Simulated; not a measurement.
# ZnSnO3: optical spectrum from first principles, part 2 of 2

Aim: the dielectric function of ZnSnO3, and the optical constants that follow from it.

DFT, PBE, plane-wave PAW, default files, scalar-relativistic, independent-particle optical response without local fields.

So far, electronic dielectric constant ε∞, mean over x, y and z (by symmetry where fewer were run): step 3 (spectrum) 5.19.

## Step 4: Static response with local fields

A static field by perturbation theory: the induced potential is included, and the Born charges come with it.

This step: DFT, PBE, plane-wave PAW, default files, scalar-relativistic, static field response by perturbation theory with local fields.

Contents of input.yaml:

```yaml
crystal:
  lattice:
    - [2.6754450381, 1.5446689129, 4.7414820938]
    - [-2.6754450381, 1.5446689129, 4.7414820938]
    - [0.0, -3.0893378259, 4.7414820938]
  atoms:
    - { symbol: Sn, position: [0.501844, 0.501844, 0.501844] }
    - { symbol: Sn, position: [0.001844, 0.001844, 0.001844] }
    - { symbol: Zn, position: [0.784072, 0.784072, 0.784072] }
    - { symbol: Zn, position: [0.284072, 0.284072, 0.284072] }
    - { symbol: O, position: [0.392769, 0.107106, 0.712808] }
    - { symbol: O, position: [0.712808, 0.392769, 0.107106] }
    - { symbol: O, position: [0.107106, 0.712808, 0.392769] }
    - { symbol: O, position: [0.212808, 0.607106, 0.892769] }
    - { symbol: O, position: [0.607106, 0.892769, 0.212808] }
    - { symbol: O, position: [0.892769, 0.212808, 0.607106] }
kpoints:
  mp_grid: { grid: [5, 5, 5] }
scf:
  occupations: { method: fixed }
hamiltonian:
  xc: pbe
  pseudopotentials: { kind: paw }
dielectric: {}
```

On the command line:

```sh
dft run input.yaml --threads 4 --pin off --max-ram 8192MiB --backend cpu --events-out ev --progress --plain --runs-dir out
```

Numbers of over 12 decimals in the logs are rounded to 6 here.

What it wrote:

```text
[...]
Crystal: 10 atoms, lattice volume = 117.570 Å³
Basis set: ecut = 420 eV, 2295 PW (Γ), exchange–correlation on 80×80×80 points (8 copies of the dense FFT grid, shifted against one another)
Bands: 54, of which v1, the nominal top of the filled ones, is band 44 counted from 1 (43 counted from 0)
Symmetry: 6 space group operations
k-points: 39 of 125 (irreducible under 2 space group operations, time reversal used)
[...]
SCF iter   1: F=—  HF=-22091.227178 eV  |F-HF|=—  |Δ(HF+E_count)|=         —  Δρ=1.54e-3  dr2=1.59e-3  ethr=1.77e-3  ⟨swp⟩=5.0  Hψ=7324  notcnv=0  defer=308
[...]
SCF iter  10: F=-22091.230186 eV  HF=-22091.230186 eV  |F-HF|=3.64e-12  |Δ(HF+E_count)|=  1.16e-10  Δρ=6.63e-8  dr2=6.99e-12  ethr=1.00e-12  ⟨swp⟩=9.3  Hψ=7417  notcnv=0
SCF 1 converged in 10 iterations: F = -22091.230186 eV  dr2 = 6.99e-12
[...]
DFPT response loops at Γ: preconditioner auto → Resta (q_TF=auto, 2.600 Å⁻¹)  ε∞=7.5 (no band partly filled); β = 1.00, the filter's whole step (`scf.mixing.beta` (0.50) is not read by the response loops at its default; to damp them type it under 1.00, their step now; it binds the ground state too); Broyden in place of MSR1
── the response to a field inside a basis, on 8×8×8 k-points: an SCF that follows is theirs, and a resumed run solves both again ──
Bands: 45, of which v1, the nominal top of the filled ones, is band 44 counted from 1 (43 counted from 0)
k-points: 60 of 512 (time reversal used)
[...]
Eigensolver: Dense (60 Hₖ)
SCF iter   1: F=—  HF=-22090.930750 eV  |F-HF|=—  |Δ(HF+E_count)|=         —  Δρ=7.03e-4  dr2=1.68e-4  ethr=1.00e-1
[...]
SCF iter   6: F=-22090.930871 eV  HF=-22090.930871 eV  |F-HF|=4.21e-9  |Δ(HF+E_count)|=   1.91e-7  Δρ=3.73e-6  dr2=2.23e-8  ethr=2.81e-10
SCF 1 converged in 6 iterations: F = -22090.930871 eV  dr2 = 2.23e-8
[...]
SCF converged after 10 iterations
Free energy (F): -22091.230186 eV
[...]
Internal energy: -22091.230186 eV  (E = F + TS)
E sigma→0 (E₀):  -22091.230186 eV
Fermi energy:    8.565399 eV
[...]
--- Band table (eV; the first three rows and the last of 39) ---
  k-point 0: bands = [... 40 lower, 8.0645, 8.0645, 8.5654, 8.5654, 9.6349, 14.1171, 14.5336, 15.9155, ... 6 higher]
  k-point 1: bands = [... 40 lower, 8.0415, 8.1593, 8.3884, 8.5026, 10.7316, 14.2995, 14.3627, 15.5208, ... 6 higher]
  k-point 2: bands = [... 40 lower, 7.8973, 7.9775, 8.3181, 8.3837, 12.2109, 13.4372, 14.4351, 15.1652, ... 6 higher]
  k-point 38: bands = [... 40 lower, 7.8992, 8.1653, 8.2257, 8.3049, 12.8426, 13.1768, 15.3581, 15.4019, ... 6 higher]
--- Dielectric response (ions clamped): 3 representative field directions + reference, inside a basis on a mesh of 512 k-points (Σ response iterations 18) ---
  ε∞ (high-frequency dielectric tensor):
        5.150261     0.000000    -0.000000
        0.000000     5.150261     0.000000
       -0.000000     0.000000     5.018047
  Born effective charges Z* (e; rows j = field, columns β = displacement):
    site 0:
         4.24122    0.34294    0.00000
        -0.34294    4.24122   -0.00000
        -0.00000   -0.00000    4.29870
    site 1:
         4.24122   -0.34294   -0.00000
         0.34294    4.24122   -0.00000
         0.00000   -0.00000    4.29870
    site 2:
         2.45178   -0.05954   -0.00000
         0.05954    2.45178    0.00000
         0.00000    0.00000    2.21811
    site 3:
         2.45178    0.05954    0.00000
        -0.05954    2.45178    0.00000
        -0.00000    0.00000    2.21811
    site 4:
        -2.05246    0.03327   -0.21320
         0.06616   -2.40954   -0.52958
        -0.33605   -0.55429   -2.17227
    site 5:
        -2.27722   -0.19592    0.56523
        -0.16303   -2.18478    0.08016
         0.64806   -0.01388   -2.17227
    site 6:
        -2.36332    0.11332   -0.35203
         0.14621   -2.09867    0.44943
        -0.31201    0.56818   -2.17227
    site 7:
        -2.36332   -0.11332    0.35203
        -0.14621   -2.09867    0.44943
         0.31201    0.56818   -2.17227
    site 8:
        -2.05246   -0.03327    0.21320
        -0.06616   -2.40954   -0.52958
         0.33605   -0.55429   -2.17227
    site 9:
        -2.27722    0.19592   -0.56523
         0.16303   -2.18478    0.08016
        -0.64806   -0.01388   -2.17227
  Z* charge neutrality: 1.874e-2 e pre-enforcement
  solved inside a basis spanned on kpoints, on 8×8×8 k-points, its susceptibility summed on 10×10×10: ε∞ is read to err by 3.3e-2, Z* by 3.0e-2 e (field_mesh: kpoints solves on kpoints); Z* is corrected for what the basis lacks
```

Run time: 44 s. Hardware: 4 threads of Intel Xeon 6975P-C (Granite Rapids), shared host; peak memory 1.4 GiB; 2.7 min of CPU time.

Numbers from this step:

```
electronic dielectric constant ε∞, mean over x, y and z (by symmetry where fewer were run) : 5.106
```

ε∞ with local fields:

```
5.15 0.00 0.00
0.00 5.15 0.00
0.00 0.00 5.02
```

Diagonal elements. Born, by row:

```tsv
atom	Z*xx (e)	Z*yy (e)	Z*zz (e)
Sn1	4.241	4.241	4.299
Sn2	4.241	4.241	4.299
Zn3	2.452	2.452	2.218
Zn4	2.452	2.452	2.218
O5	-2.052	-2.41	-2.172
O6	-2.277	-2.185	-2.172
O7	-2.363	-2.099	-2.172
O8	-2.363	-2.099	-2.172
O9	-2.052	-2.41	-2.172
O10	-2.277	-2.185	-2.172
```

The principal values of the ε∞ with local fields are 5.02, 5.15 and 5.15.

## Step 5: What came out

```
gap on the path                                                                                                                                     : 1.07 eV
least direct gap on the path                                                                                                                        : 1.07 eV
electronic dielectric constant ε∞, mean over x, y and z (by symmetry where fewer were run) (independent particles)                                  : 5.19
absorption onset, first axis (α over 10⁴ cm⁻¹, or the direct gap if that lies higher)                                                               : 1.75 eV
main peak of Im epsilon, first axis                                                                                                                 : 7.71 eV
photocurrent from vertical transitions in a film 500 nm thick on a perfect mirror (two passes), AM1.5G, no front reflection, all carriers collected : 25.9 mA/cm²
electronic dielectric constant ε∞, mean over x, y and z (by symmetry where fewer were run) (static response with local fields)                      : 5.11
```

At this level (PBE, independent particles) ZnSnO3 has a mean ε∞ = 5.19 (5.11 with local fields) and n = 2.32 at 1550 nm (E ∥ x); absorption sets in near 1.8 eV, and Im ε peaks at 7.7 eV (E ∥ x). The gap on the path is direct, 1.07 eV. The absorption coefficient passes 10⁴ cm⁻¹ only at 1.75 eV, 0.68 eV above the least direct gap: the lowest transitions are weak or forbidden for this polarisation, or few states take part. Distinct maxima of Im ε, read by a parabola through the highest points, lie at 6.70 eV (4.8), 7.14 eV (4.7), 7.71 eV (5.6) and 11.31 eV (4.0) for E ∥ x or y. The static values by axis are 5.24 (xy), 5.09 (z). The f-sum over the summed bands holds 36.3 of the cell's 88 electrons outside the frozen cores, 32 of which lie in bands more than 12 eV below the Fermi level, whose transitions come at higher energies. Up to 14 eV the strength has a mean oscillator energy of 7.6 eV, and these transitions give 83 % of ε∞ − 1 along x; the rest comes from higher ones. At 1064 nm the birefringence n(z) − n(x) is -0.024: the crystal is uniaxial negative at this level. With local fields and the functional's kernel the static response is 5.11 against 5.19 for independent particles (-2 %). In the base spectrum excitons and phonon-assisted transitions are missing, and so are local fields; PBE gaps are as a rule too small, which pulls the onset down and ε∞ up. In the base run ε includes the program's bounded estimate of what the bands above those summed add. Spin-orbit coupling is left out although heavy atoms are present.

[Logs are printed without paths, hosts, clocks, repeated set-up lines and the standing remarks that a program may print on its own settings, such as how far it seeks lower states.]

[Hosts, paths, dates, database ids (printed as entryN), source tags and the programs' standing remarks are cut or masked in the printed files.]
